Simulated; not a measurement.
# LiMgVO4 (Cmcm): Li_V, q = 0

Aim: the structure, spin and electronic states of Li_V in LiMgVO4 (Cmcm) with charge 0. The model is a cell of 56 host atoms with 1 V taken out and 1 Li put in.

Method: plane-wave PAW DFT, PBEsol; relaxation and single points of a defect supercell.

### 1. Starting point

The cell holds 56 atoms: 9 Li, 8 Mg, 7 V and 32 O. Its edges and angles: a = 10.594 Å, b = 8.385 Å, c = 10.248 Å, α = 68.5°, β = 47.4°, γ = 64.1°. It derives from LiMgVO4 (space group Cmcm). Nearest the centre at fractional (0.698, 0.552, 0.448): Li23 at 0.00 Å, O39 at 1.68 Å, O44 at 1.68 Å, O52 at 1.75 Å, O31 at 1.75 Å, Li7 at 2.64 Å, Li2 at 3.12 Å, Li3 at 3.12 Å.

Known beforehand: the electronic dielectric constant, (3.63, 3.69, 3.60), and the static one, (12.15, 8.58, 7.38), from a response run on this crystal (DFPT, PBEsol) at that run's own cell.

The cell's shortest repeat is 8.4 Å.

### 2. Relaxing the atoms, PBEsol

Random displacements of about 0.05 Å break the site symmetry at the start, so that the relaxation can reach a distorted minimum if there is one. Forces are taken at one point at (¼, ¼, ¼).

A first try with fixed occupations did not converge (60 cycles in all, 23 s). This run has a Fermi–Dirac width of 0.01 eV.

File q0.relax_smeared/input.yaml:

```yaml
crystal:
  lattice:
    - [0.0, 8.5717248, 6.22503206]
    - [5.61714234, 0.0, 6.22503206]
    - [5.61714234, 8.5717248, 0.0]
  atoms:
    - { symbol: Li, position: [0.4561773, 0.2938227, 0.2061773] }
    - { symbol: Li, position: [0.4561773, 0.2938227, 0.7061773] }
    - { symbol: Li, position: [0.9561773, 0.7938227, 0.2061773] }
    - { symbol: Li, position: [0.9561773, 0.7938227, 0.7061773] }
    - { symbol: Li, position: [0.0438227, 0.2061773, 0.2938227] }
    - { symbol: Li, position: [0.0438227, 0.2061773, 0.7938227] }
    - { symbol: Li, position: [0.5438227, 0.7061773, 0.2938227] }
    - { symbol: Li, position: [0.5438227, 0.7061773, 0.7938227] }
    - { symbol: Mg, position: [0.0, 0.5, 0.0] }
    - { symbol: Mg, position: [0.0, 0.5, 0.5] }
    - { symbol: Mg, position: [0.5, 0.0, 0.0] }
    - { symbol: Mg, position: [0.5, 0.0, 0.5] }
    - { symbol: Mg, position: [0.25, 0.75, 0.25] }
    - { symbol: Mg, position: [0.25, 0.75, 0.75] }
    - { symbol: Mg, position: [0.75, 0.25, 0.25] }
    - { symbol: Mg, position: [0.75, 0.25, 0.75] }
    - { symbol: V, position: [0.30234376, 0.44765624, 0.05234376] }
    - { symbol: V, position: [0.30234376, 0.44765624, 0.55234376] }
    - { symbol: V, position: [0.80234376, 0.94765624, 0.05234376] }
    - { symbol: V, position: [0.80234376, 0.94765624, 0.55234376] }
    - { symbol: V, position: [0.19765624, 0.05234376, 0.44765624] }
    - { symbol: V, position: [0.19765624, 0.05234376, 0.94765624] }
    - { symbol: V, position: [0.69765624, 0.55234376, 0.44765624] }
    - { symbol: V, position: [0.69765624, 0.55234376, 0.94765624] }
    - { symbol: O, position: [0.35567399, 0.61446977, 0.38553023] }
    - { symbol: O, position: [0.35567399, 0.61446977, 0.88553023] }
    - { symbol: O, position: [0.85567399, 0.11446977, 0.38553023] }
    - { symbol: O, position: [0.85567399, 0.11446977, 0.88553023] }
    - { symbol: O, position: [0.25754378, 0.99245622, 0.26235582] }
    - { symbol: O, position: [0.25754378, 0.99245622, 0.76235582] }
    - { symbol: O, position: [0.75754378, 0.49245622, 0.26235582] }
    - { symbol: O, position: [0.75754378, 0.49245622, 0.76235582] }
    - { symbol: O, position: [0.24245622, 0.50754378, 0.23764418] }
    - { symbol: O, position: [0.24245622, 0.50754378, 0.73764418] }
    - { symbol: O, position: [0.74245622, 0.00754378, 0.23764418] }
    - { symbol: O, position: [0.74245622, 0.00754378, 0.73764418] }
    - { symbol: O, position: [0.36446977, 0.10567399, 0.39432601] }
    - { symbol: O, position: [0.36446977, 0.10567399, 0.89432601] }
    - { symbol: O, position: [0.86446977, 0.60567399, 0.39432601] }
    - { symbol: O, position: [0.86446977, 0.60567399, 0.89432601] }
    - { symbol: O, position: [0.14432601, 0.88553023, 0.11446977] }
    - { symbol: O, position: [0.14432601, 0.88553023, 0.61446977] }
    - { symbol: O, position: [0.64432601, 0.38553023, 0.11446977] }
    - { symbol: O, position: [0.64432601, 0.38553023, 0.61446977] }
    - { symbol: O, position: [0.48764418, 0.26235582, 0.49245622] }
    - { symbol: O, position: [0.48764418, 0.26235582, 0.99245622] }
    - { symbol: O, position: [0.98764418, 0.76235582, 0.49245622] }
    - { symbol: O, position: [0.98764418, 0.76235582, 0.99245622] }
    - { symbol: O, position: [0.01235582, 0.23764418, 0.00754378] }
    - { symbol: O, position: [0.01235582, 0.23764418, 0.50754378] }
    - { symbol: O, position: [0.51235582, 0.73764418, 0.00754378] }
    - { symbol: O, position: [0.51235582, 0.73764418, 0.50754378] }
    - { symbol: O, position: [0.13553023, 0.39432601, 0.10567399] }
    - { symbol: O, position: [0.13553023, 0.39432601, 0.60567399] }
    - { symbol: O, position: [0.63553023, 0.89432601, 0.10567399] }
    - { symbol: O, position: [0.63553023, 0.89432601, 0.60567399] }
  supercell: [1, 1, 1]
  defects: [{ substitution: { at: 22, symbol: Li } }]
basis:
  ecutwfc: 420
  xc_grid: 2
hamiltonian:
  xc: pbesol
kpoints:
  mp_grid: { grid: [1, 1, 1], shift: [0.25, 0.25, 0.25] }
scf:
  occupations: { method: fermi_dirac, width: 0.01 }
  max_iter: 60
output:
  forces: true
  charged_corrections: { epsilon: [3.63, 3.69, 3.6], static_epsilon: [12.15, 8.58, 7.38] }
relax:
  f_tol: 0.02
  max_steps: 80
  random_displacement: { amplitude: 0.05, seed: 8049 }
checkpoint:
  write: "../q0.relax_smeared.run"
  compress: false
  write_wavefunctions: true
  write_every: 100000
```

On the command line:

```sh
$ dft run input.yaml --threads 4 --pin off --max-ram 7536MiB --backend cpu --events-out ev --progress --plain --runs-dir out
```

Numbers of over 12 decimals in the logs are rounded to 6 here.

Output:

```text
[... repeated set-up lines and file paths are left out, and long positions are rounded to six places ...]
Engine: dft, aarch64-unknown-linux-gnu
Pseudopotentials: kind: paw
Pseudopotential: Li, paw, valence charge 3, recommended cutoff 420 eV (normal), Li.paw
Pseudopotential: Mg, paw, valence charge 10, recommended cutoff 420 eV (normal), Mg.paw
Pseudopotential: V, paw, valence charge 13, recommended cutoff 420 eV (normal), V.paw
Pseudopotential: O, paw, valence charge 6, recommended cutoff 420 eV (normal), O.paw
Functional definition: PBEsol
  exchange = pbesol_x
  correlation = pbesol_c
Crystal: 56 atoms, lattice volume = 599.453 Å³
Basis set: ecut = 420 eV, 11639 PW (Γ), exchange–correlation on 144×120×144 points (8 copies of the dense FFT grid, shifted against one another)
Bands: 251, of which v1, the nominal top of the filled ones, is band 195 counted from 1 (194 counted from 0)
Symmetry: 1 space group operations
k-points: 1
Non-local potential: Li, projectors of the file, l = 0: 3, l = 1: 2, l = 2: 1
Non-local potential: Mg, projectors of the file, l = 0: 3, l = 1: 2, l = 2: 1
Non-local potential: V, projectors of the file, l = 0: 3, l = 1: 2, l = 2: 3, l = 3: 1
Non-local potential: O, projectors of the file, l = 0: 2, l = 1: 2, l = 2: 1
PAW form: soft (Blöchl's): semilocal exchange-correlation on the pseudo side does not see the compensation charge
PAW frozen core: Mg, regenerated for the run's functional, and the local potential with it (the file was generated under x = pbe(κ = 0.804, μ = 0.219515), c = pbe(β = 0.066725))
PAW frozen core: V, regenerated for the run's functional, and the local potential with it (the file was generated under x = pbe(κ = 0.804, μ = 0.219515), c = pbe(β = 0.066725))
PAW frozen core: O, regenerated for the run's functional, and the local potential with it (the file was generated under x = pbe(κ = 0.804, μ = 0.219515), c = pbe(β = 0.066725))
PAW one-centre angular grid: Li, 110 points (default); XC on 64 Gauss nodes
PAW one-centre angular grid: Mg, 110 points (default); XC on 64 Gauss nodes
PAW one-centre angular grid: V, 590 points (default); XC on 64 Gauss nodes
PAW one-centre angular grid: O, 110 points (default); XC on 64 Gauss nodes
Initial density: superposition of atomic densities (neutral atoms: chi_scale 0, normalization atom), corrected by the library's trained network
Initial wavefunctions: pseudopotential atomic-orbital guess
Functional: x = pbesol(κ = 0.804, μ = 0.123457), c = pbesol(β = 0.046)
SCF iter   1: F=—  HF=-55314.839829 eV  |F-HF|=—  |Δ(HF+E_count)|=         —  Δρ=2.71e-2  dr2=3.92e0  ethr=1.77e-3  ⟨swp⟩=5.0  Hψ=945  notcnv=0  defer=40
preconditioner: auto → LDOS  [insulator: Δε(μ)=0.081 eV  Ē_g=11.479 eV  σ=0.010 eV  W_gap=0.97  n_scr=174 (ndim 8)  ℏωp=24.1 eV  f_vac=0.017  D(μ)=7.73/eV (n_scr^D=36)  ε∞_Penn≈5.4  β→1.0]
SCF iter   2: F=—  HF=-55316.860910 eV  |F-HF|=—  |Δ(HF+E_count)|=    2.02e0  Δρ=7.23e-2  dr2=2.11e1  ethr=1.00e-3  ⟨swp⟩=3.0  Hψ=423  notcnv=0  defer=49  recentre
SCF iter   3: F=—  HF=-55314.487989 eV  |F-HF|=—  |Δ(HF+E_count)|=    2.37e0  Δρ=2.13e-2  dr2=2.93e0  ethr=1.00e-3  ⟨swp⟩=3.0  Hψ=655  notcnv=0  defer=44
SCF iter   4: F=—  HF=-55314.252366 eV  |F-HF|=—  |Δ(HF+E_count)|=   2.36e-1  Δρ=1.61e-2  dr2=1.47e0  ethr=7.52e-4  ⟨swp⟩=3.0  Hψ=606  notcnv=0  defer=46
SCF iter   5: F=—  HF=-55314.178875 eV  |F-HF|=—  |Δ(HF+E_count)|=   7.35e-2  Δρ=1.28e-2  dr2=1.10e0  ethr=3.77e-4  ⟨swp⟩=3.0  Hψ=213  notcnv=0  defer=46
SCF iter   6: F=—  HF=-55314.154813 eV  |F-HF|=—  |Δ(HF+E_count)|=   2.41e-2  Δρ=1.95e-2  dr2=2.07e0  ethr=2.82e-4  ⟨swp⟩=1.0  Hψ=205  notcnv=0  defer=46
SCF iter   7: F=—  HF=-55314.103838 eV  |F-HF|=—  |Δ(HF+E_count)|=   5.10e-2  Δρ=1.51e-2  dr2=1.73e0  ethr=2.82e-4  ⟨swp⟩=2.0  Hψ=294  notcnv=0  defer=46
SCF iter   8: F=—  HF=-55314.081904 eV  |F-HF|=—  |Δ(HF+E_count)|=   2.19e-2  Δρ=8.48e-3  dr2=4.54e-1  ethr=2.82e-4  ⟨swp⟩=1.0  Hψ=205  notcnv=0  defer=46
SCF iter   9: F=—  HF=-55314.059996 eV  |F-HF|=—  |Δ(HF+E_count)|=   2.19e-2  Δρ=8.71e-3  dr2=3.20e-1  ethr=1.17e-4  ⟨swp⟩=1.0  Hψ=205  notcnv=0  defer=46
SCF iter  10: F=—  HF=-55314.044363 eV  |F-HF|=—  |Δ(HF+E_count)|=   1.56e-2  Δρ=5.86e-3  dr2=2.14e-1  ethr=8.20e-5  ⟨swp⟩=2.0  Hψ=209  notcnv=0  defer=46
SCF iter  11: F=—  HF=-55314.046420 eV  |F-HF|=—  |Δ(HF+E_count)|=   2.06e-3  Δρ=4.86e-3  dr2=1.55e-1  ethr=5.48e-5  ⟨swp⟩=1.0  Hψ=289  notcnv=0  defer=46
SCF iter  12: F=—  HF=-55314.044994 eV  |F-HF|=—  |Δ(HF+E_count)|=   1.43e-3  Δρ=3.62e-3  dr2=8.23e-2  ethr=3.96e-5  ⟨swp⟩=1.0  Hψ=205  notcnv=0  defer=46
SCF iter  13: F=—  HF=-55314.044475 eV  |F-HF|=—  |Δ(HF+E_count)|=   5.20e-4  Δρ=2.72e-3  dr2=6.73e-2  ethr=2.11e-5  ⟨swp⟩=1.0  Hψ=205  notcnv=0  defer=46
SCF iter  14: F=—  HF=-55314.044022 eV  |F-HF|=—  |Δ(HF+E_count)|=   4.52e-4  Δρ=2.76e-3  dr2=6.31e-2  ethr=1.73e-5  ⟨swp⟩=3.0  Hψ=213  notcnv=0  defer=46
SCF iter  15: F=—  HF=-55314.043387 eV  |F-HF|=—  |Δ(HF+E_count)|=   6.35e-4  Δρ=1.85e-3  dr2=2.37e-2  ethr=1.62e-5  ⟨swp⟩=3.0  Hψ=207  notcnv=0  defer=46
SCF iter  16: F=—  HF=-55314.042749 eV  |F-HF|=—  |Δ(HF+E_count)|=   6.38e-4  Δρ=2.02e-3  dr2=3.30e-2  ethr=6.07e-6  ⟨swp⟩=4.0  Hψ=217  notcnv=0  defer=46
SCF iter  17: F=—  HF=-55314.042326 eV  |F-HF|=—  |Δ(HF+E_count)|=   4.23e-4  Δρ=1.38e-3  dr2=1.30e-2  ethr=6.07e-6  ⟨swp⟩=1.0  Hψ=205  notcnv=0  defer=46
SCF iter  18: F=—  HF=-55314.042294 eV  |F-HF|=—  |Δ(HF+E_count)|=   3.19e-5  Δρ=1.07e-3  dr2=9.02e-3  ethr=3.34e-6  ⟨swp⟩=2.0  Hψ=207  notcnv=0  defer=46
SCF iter  19: F=—  HF=-55314.043041 eV  |F-HF|=—  |Δ(HF+E_count)|=   7.47e-4  Δρ=8.75e-4  dr2=5.74e-3  ethr=2.31e-6  ⟨swp⟩=2.0  Hψ=252  notcnv=0  defer=46
SCF iter  20: F=—  HF=-55314.043021 eV  |F-HF|=—  |Δ(HF+E_count)|=   2.01e-5  Δρ=5.38e-4  dr2=2.15e-3  ethr=1.47e-6  ⟨swp⟩=1.0  Hψ=205  notcnv=0  defer=46
SCF iter  21: F=—  HF=-55314.042978 eV  |F-HF|=—  |Δ(HF+E_count)|=   4.30e-5  Δρ=4.00e-4  dr2=1.11e-3  ethr=5.52e-7  ⟨swp⟩=1.0  Hψ=205  notcnv=0  defer=46
SCF iter  22: F=—  HF=-55314.042935 eV  |F-HF|=—  |Δ(HF+E_count)|=   4.32e-5  Δρ=3.81e-4  dr2=5.48e-4  ethr=2.84e-7  ⟨swp⟩=1.0  Hψ=205  notcnv=0  defer=46
SCF iter  23: F=—  HF=-55314.042907 eV  |F-HF|=—  |Δ(HF+E_count)|=   2.76e-5  Δρ=1.90e-4  dr2=2.02e-4  ethr=1.40e-7  ⟨swp⟩=1.0  Hψ=205  notcnv=0  defer=46
SCF iter  24: F=—  HF=-55314.042904 eV  |F-HF|=—  |Δ(HF+E_count)|=   2.58e-6  Δρ=1.61e-4  dr2=1.25e-4  ethr=5.18e-8  ⟨swp⟩=1.0  Hψ=205  notcnv=0  defer=46
SCF iter  25: F=—  HF=-55314.042903 eV  |F-HF|=—  |Δ(HF+E_count)|=   1.02e-6  Δρ=1.54e-4  dr2=9.83e-5  ethr=3.19e-8  ⟨swp⟩=1.0  Hψ=205  notcnv=0  defer=46
[...]
relax step  15: F+E_penalty+E_count = -55317.43909203 eV  Δ(F+E_penalty+E_count) = -9.134e-4 eV  max|allowed force component| = 3.023e-2 eV/Å  Δτ_max = 0.0090 Å  (31 SCF iters, accepted)
relax step  16: F+E_penalty+E_count = -55317.43813972 eV  Δ(F+E_penalty+E_count) = +9.523e-4 eV  max|allowed force component| = 9.070e-2 eV/Å  Δτ_max = 0.0344 Å  (39 SCF iters, rejected (line search))
SCF iter   1: F=—  HF=-55317.441243 eV  |F-HF|=—  |Δ(HF+E_count)|=         —  Δρ=4.16e-3  dr2=8.08e-2  ethr=2.07e-4  ⟨swp⟩=4.0  Hψ=495  notcnv=0
SCF iter   2: F=—  HF=-55317.455043 eV  |F-HF|=—  |Δ(HF+E_count)|=   1.38e-2  Δρ=1.64e-2  dr2=1.39e0  ethr=2.07e-5  ⟨swp⟩=2.0  Hψ=392  notcnv=0  defer=37  recentre
SCF iter   3: F=—  HF=-55317.440484 eV  |F-HF|=—  |Δ(HF+E_count)|=   1.46e-2  Δρ=4.14e-3  dr2=9.64e-2  ethr=2.07e-5  ⟨swp⟩=2.0  Hψ=334  notcnv=0  defer=37
SCF iter   4: F=—  HF=-55317.439520 eV  |F-HF|=—  |Δ(HF+E_count)|=   9.64e-4  Δρ=1.59e-3  dr2=1.55e-2  ethr=2.07e-5  ⟨swp⟩=1.0  Hψ=203  notcnv=0  defer=37
SCF iter   5: F=—  HF=-55317.439316 eV  |F-HF|=—  |Δ(HF+E_count)|=   2.04e-4  Δρ=7.64e-4  dr2=5.07e-3  ethr=3.99e-6  ⟨swp⟩=1.0  Hψ=203  notcnv=0  defer=48
SCF iter   6: F=—  HF=-55317.439317 eV  |F-HF|=—  |Δ(HF+E_count)|=   9.49e-7  Δρ=1.09e-3  dr2=8.11e-3  ethr=1.30e-6  ⟨swp⟩=1.0  Hψ=203  notcnv=0  defer=48
SCF iter   7: F=—  HF=-55317.439258 eV  |F-HF|=—  |Δ(HF+E_count)|=   5.86e-5  Δρ=6.95e-4  dr2=4.04e-3  ethr=1.30e-6  ⟨swp⟩=1.0  Hψ=203  notcnv=0  defer=48
SCF iter   8: F=—  HF=-55317.439256 eV  |F-HF|=—  |Δ(HF+E_count)|=   2.17e-6  Δρ=6.25e-4  dr2=2.87e-3  ethr=1.04e-6  ⟨swp⟩=2.0  Hψ=204  notcnv=0  defer=48
SCF iter   9: F=—  HF=-55317.439239 eV  |F-HF|=—  |Δ(HF+E_count)|=   1.64e-5  Δρ=3.73e-4  dr2=1.06e-3  ethr=7.35e-7  ⟨swp⟩=2.0  Hψ=204  notcnv=0  defer=48
SCF iter  10: F=—  HF=-55317.439304 eV  |F-HF|=—  |Δ(HF+E_count)|=   6.46e-5  Δρ=3.23e-4  dr2=7.80e-4  ethr=2.71e-7  ⟨swp⟩=1.0  Hψ=203  notcnv=0  defer=48
SCF iter  11: F=—  HF=-55317.439287 eV  |F-HF|=—  |Δ(HF+E_count)|=   1.68e-5  Δρ=2.49e-4  dr2=4.51e-4  ethr=2.00e-7  ⟨swp⟩=1.0  Hψ=203  notcnv=0  defer=48
SCF iter  12: F=—  HF=-55317.439272 eV  |F-HF|=—  |Δ(HF+E_count)|=   1.56e-5  Δρ=1.74e-4  dr2=2.14e-4  ethr=1.16e-7  ⟨swp⟩=2.0  Hψ=204  notcnv=0  defer=48
[...]
SCF iter  17: F=—  HF=-55317.440007 eV  |F-HF|=—  |Δ(HF+E_count)|=   7.73e-7  Δρ=5.29e-5  dr2=1.77e-5  ethr=1.10e-8  ⟨swp⟩=1.0  Hψ=203  notcnv=0  defer=41
SCF iter  18: F=—  HF=-55317.440006 eV  |F-HF|=—  |Δ(HF+E_count)|=   4.73e-7  Δρ=3.99e-5  dr2=9.14e-6  ethr=4.54e-9  ⟨swp⟩=1.0  Hψ=203  notcnv=0  defer=41
SCF iter  19: F=—  HF=-55317.440007 eV  |F-HF|=—  |Δ(HF+E_count)|=   9.76e-8  Δρ=4.18e-5  dr2=1.03e-5  ethr=2.34e-9  ⟨swp⟩=1.0  Hψ=203  notcnv=0  defer=41
SCF iter  20: F=—  HF=-55317.440007 eV  |F-HF|=—  |Δ(HF+E_count)|=   1.21e-8  Δρ=2.64e-5  dr2=4.49e-6  ethr=2.34e-9  ⟨swp⟩=1.0  Hψ=203  notcnv=0  defer=41
SCF iter  21: F=—  HF=-55317.440007 eV  |F-HF|=—  |Δ(HF+E_count)|=   6.12e-8  Δρ=3.15e-5  dr2=5.61e-6  ethr=1.15e-9  ⟨swp⟩=2.0  Hψ=252  notcnv=0  defer=41
SCF iter  22: F=—  HF=-55317.440007 eV  |F-HF|=—  |Δ(HF+E_count)|=   7.28e-8  Δρ=1.86e-5  dr2=2.13e-6  ethr=1.15e-9  ⟨swp⟩=2.0  Hψ=291  notcnv=0  defer=41
SCF iter  23: F=—  HF=-55317.440007 eV  |F-HF|=—  |Δ(HF+E_count)|=   3.79e-9  Δρ=1.14e-5  dr2=7.76e-7  ethr=5.46e-10  ⟨swp⟩=1.0  Hψ=203  notcnv=0  defer=41
SCF iter  24: F=—  HF=-55317.440006 eV  |F-HF|=—  |Δ(HF+E_count)|=   4.59e-8  Δρ=1.28e-5  dr2=1.01e-6  ethr=1.99e-10  ⟨swp⟩=2.0  Hψ=295  notcnv=0  defer=41
SCF iter  25: F=—  HF=-55317.440006 eV  |F-HF|=—  |Δ(HF+E_count)|=   3.32e-9  Δρ=1.38e-5  dr2=1.20e-6  ethr=1.99e-10  ⟨swp⟩=1.0  Hψ=203  notcnv=0  defer=41
SCF iter  26: F=—  HF=-55317.440006 eV  |F-HF|=—  |Δ(HF+E_count)|=   1.67e-9  Δρ=9.30e-6  dr2=5.69e-7  ethr=1.99e-10  ⟨swp⟩=1.0  Hψ=203  notcnv=0  defer=41
SCF iter  27: F=—  HF=-55317.440006 eV  |F-HF|=—  |Δ(HF+E_count)|=   1.60e-8  Δρ=5.99e-6  dr2=2.66e-7  ethr=1.46e-10  ⟨swp⟩=1.0  Hψ=203  notcnv=0  defer=41
SCF iter  28: F=—  HF=-55317.440006 eV  |F-HF|=—  |Δ(HF+E_count)|=   4.52e-9  Δρ=5.18e-6  dr2=1.70e-7  ethr=6.83e-11  ⟨swp⟩=1.0  Hψ=203  notcnv=0  defer=41
SCF iter  29: F=-55317.440006 eV  HF=-55317.440006 eV  |F-HF|=6.77e-8  |Δ(HF+E_count)|=  7.35e-10  Δρ=3.51e-6  dr2=8.28e-8  ethr=2.56e-11  ⟨swp⟩=2.0  Hψ=583  notcnv=0
SCF 17 converged in 29 iterations: F = -55317.440006 eV  dr2 = 8.28e-8
relax step  17: F+E_penalty+E_count = -55317.44000637 eV  Δ(F+E_penalty+E_count) = -9.143e-4 eV  max|allowed force component| = 1.648e-2 eV/Å  Δτ_max = 0.0166 Å  (29 SCF iters, accepted)
NSCF: frozen V_eff on 1 k-points
the band table was solved once a step of the walk had ended and its energy, with any forces and stress, was formed, with the checks that follow a solve (943 applications of the Hamiltonian). They found nothing against the state; [...]
SCF converged after 29 iterations
Free energy (F): -55317.440006 eV
Harris-Foulkes:  -55317.440006 eV  (|F-HF|=6.77e-8)
Internal energy: -55317.413157 eV  (E = F + TS)
E sigma→0 (E₀):  -55317.426582 eV
Entropy (-TS):   -0.026850 eV (-0.479 meV/atom)
Fermi energy:    5.140486 eV
--- Per-component energies (eV) ---
  E_band       = -5749.519382
  E_kinetic    = 8769.877837
  E_local      = -35649.933832  (includes V_loc(G=0)·N_el)
  E_nonlocal   = 1672.378115
  E_hartree    = 13420.235726
  E_xc         = -3568.937812
  E_vxc        = -4574.845590  (∫ρ·V_xc dr)
  E_paw        = -14883.974563  (= ΣΔE_a)
  E_vpaw       = -2807.550414  (= ΣTr[D̂ρ^β])
  E_aug_tail   = 0.080271  (compensation charges beyond the density's cutoff)
  E_ewald      = -25079.786764
  E_core_change = 2.647865  (= ΣΔE_core)
  E_smearing   = -0.026850  (= −TS)
  E_closure    = -0.000000  (closes the sum)
  Σ components = -55317.440006   (vs F -55317.440006, Δ=0.00e0)
--- Forces (eV/Å), atoms counted from 1 ---
  atom   1  Li     0.00095313     0.00151096     0.00038877
  atom   2  Li    -0.00210119     0.00220352    -0.00193638
  atom   3  Li    -0.00089046     0.00104462     0.00146922
  [... 1 atom left out ...]
  atom   5  Li    -0.00230387     0.00575382    -0.00253504
  [... 1 atom left out ...]
  atom   7  Li     0.00035975     0.00413481     0.00057520
  atom   8  Li     0.00085141     0.00204008     0.00131456
  [... 14 atoms left out ...]
  atom  23  Li     0.00167038    -0.01029878    -0.00054781
  [... 7 atoms left out ...]
  atom  31  O      0.00547056     0.00437774     0.00111817
  [... 7 atoms left out ...]
  atom  39  O     -0.00736962     0.00260445     0.00744883
  [... 4 atoms left out ...]
  atom  44  O      0.00148441     0.00041697     0.00481506
  [... 7 atoms left out ...]
  atom  52  O     -0.00303683    -0.00113763     0.00084065
  [... 4 atoms left out ...]
  max |Σ_I F_I| component: 4.75e-5 eV/Å
--- Band table (eV) ---
  k-point 0: bands = ["-67.4316", "-67.1255", "-67.0869", "-67.0338", [... 243 left out ...] "15.2743", "15.3628", "15.5535", "15.6579"]
--- Relaxed structure (17 steps of the walk, 15 accepted, 0 SCFs on fresh bases) ---
  F+E_penalty+E_count = -55317.44000637 eV   max|allowed force component| = 1.648e-2 eV/Å
  atoms:
    - { symbol: Li, position: [0.469071, 0.279071, 0.207693] }
    - { symbol: Li, position: [0.471459, 0.305571, 0.693981] }
    - { symbol: Li, position: [0.971814, 0.803465, 0.182137] }
    [... 1 atom left out ...]
    - { symbol: Li, position: [-0.086755, 0.292700, 0.381919] }
    [... 1 atom left out ...]
    - { symbol: Li, position: [0.546957, 0.689201, 0.314289] }
    - { symbol: Li, position: [0.551624, 0.686527, 0.771828] }
    [... 14 atoms left out ...]
    - { symbol: Li, position: [0.710758, 0.584969, 0.421062] }
    [... 7 atoms left out ...]
    - { symbol: O, position: [0.754153, 0.486659, 0.251748] }
    [... 7 atoms left out ...]
    - { symbol: O, position: [0.964769, 0.562721, 0.300495] }
    [... 4 atoms left out ...]
    - { symbol: O, position: [0.664066, 0.387342, 0.595767] }
    [... 7 atoms left out ...]
    - { symbol: O, position: [0.492090, 0.752801, 0.516725] }
    [... 4 atoms left out ...]
```

Run time: 3.8 min. Hardware: 4 threads of Arm Neoverse V2, shared host; peak memory 1.2 GiB.

Relaxation path:

```csv
step,energy less that of the first step (eV),largest force component (eV/Å)
1,0.0000,3.2744
2,-1.0491,1.4599
3,-1.6642,0.4122
4,-1.7473,0.5789
5,-1.8047,0.1857
6,-1.8329,0.2095
7,-1.8930,0.3968
8,-2.0349,0.7866
9,-2.5366,2.1469
10,-3.3128,0.5960
11,-3.3730,0.5308
12,-3.3892,0.2429
13,-3.3798,0.1358
14,-3.3953,0.0388
15,-3.3962,0.0302
16,-3.3952,0.0907
17,-3.3971,0.0165
```

Relaxation steps 13, 16 were tried and not accepted.

The atoms that moved most (Å, from the sites as typed, ahead of the random displacement, the mean shift of all atoms taken out):

```csv
atom,dx,dy,dz,length
Li5,0.979,-0.363,-0.269,1.078
O39,-0.770,0.057,0.362,0.853
O53,0.578,0.106,-0.138,0.603
Li23,0.032,-0.114,0.290,0.313
O33,-0.086,0.238,0.142,0.290
Li8,-0.236,-0.120,-0.069,0.274
Li7,0.017,0.204,-0.081,0.220
Li3,-0.083,-0.071,0.162,0.195
```

The largest force component ends at 0.0165 eV/Å, within the tolerance of 0.02 eV/Å. The energy fell by 3.40 eV, counted from the randomly displaced start.

Neighbours of Li23 at the end:

```csv
atom,distance (Å)
O52,1.845
O44,1.880
O31,1.882
O39,2.008
Li7,2.349
Li5,2.395
O53,2.817
Li3,2.993
Li8,3.047
```

Among the atoms that came to bonding distance: O53–O39 1.47 Å (from 2.84).

[end of part 1 of 2]

[Logs are printed without paths, hosts, clocks, repeated set-up lines and the standing remarks that a program may print on its own settings, such as how far it seeks lower states.]

[Hosts, paths, dates, database ids (printed as entryN), source tags and the programs' standing remarks are cut or masked in the printed files.]

[A defect's name tells the site on which it was built; relaxed atoms can leave that site.]

[For some hosts the program warned that the k-mesh of the response run may be too coarse for force constants and the static dielectric constant; such warnings are not shown here.]
